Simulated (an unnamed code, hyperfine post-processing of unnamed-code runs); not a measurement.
# A contact shift by hand: 17O in MgV2O5

A spin-polarised calculation (DFT, PBEsol+U, plane-wave PAW, default files (PAW set soft_2), collinear spin, scalar-relativistic; the unnamed code) with all V moments parallel (S = 0.5 each) puts a spin density ρ↑ − ρ↓ of -0.154 e/Å³, counted along the moments, at one O nucleus (bonded to 3 V at 1.97 Å). Take g = 2, spin-only moments and Θ = 0 K (a pure Curie law); γ/2π of 17O is -5.7742 MHz/T.

**Task.** Find the contact field, the hyperfine constant and the contact shift at 340 K and 290 K, supposing that the crystal is a paramagnet with these local moments at both.

1. A spin density ρ_s carries a moment density μB ρ_s, and the contact field is B_c = (2μ₀/3) μB ρ_s. For 1 e/Å³ that is 7.769 T, so B_c = -1.196 T.

2. With H = A S·I summed over the ions, A = γB_c/(2πS) = -5.7742 × −1.196 / 0.5 = 13.8 MHz.

3. In a field B0 the paramagnet reaches only a fraction of saturation, M/M_sat = g μB (S + 1) B0 / [3 k_B (T − Θ)]. At 340 K this is 1.9756e-03 per tesla, or 0.929 % at 4.7 T.

4. The shift is that fraction of B_c over B0, so B0 drops out: δ = -1.196 × 1.9756e-03 × 10⁶ = -2360 ppm at 340 K.

5. At 290 K it scales by (340 − Θ)/(290 − Θ) = 1.172, to -2770 ppm.

6. The sign says that the spin at the nucleus is opposite to the V moments. Over this level and the 2 others of the session's ladder with the same moment and an open gap (any hybrids aside), the field runs from -1.20 to -0.807 T. Spin flips in this cell gave a rough Θ of 42 K, not relied on, which would scale the first shift by 1.14. Orbital and pseudocontact parts are not included.

The run (unnamed code, SCF and fields at the nuclei, PBEsol+U, spin-polarised, MgV2O5, 16 atoms, k-mesh 6×6×2, cutoff 420 eV) took 32 s on 4 threads of Arm Neoverse V2, shared host.

[Hosts, paths, dates, database ids (printed as entryN), source tags and the programs' standing remarks are cut or masked in the printed files.]
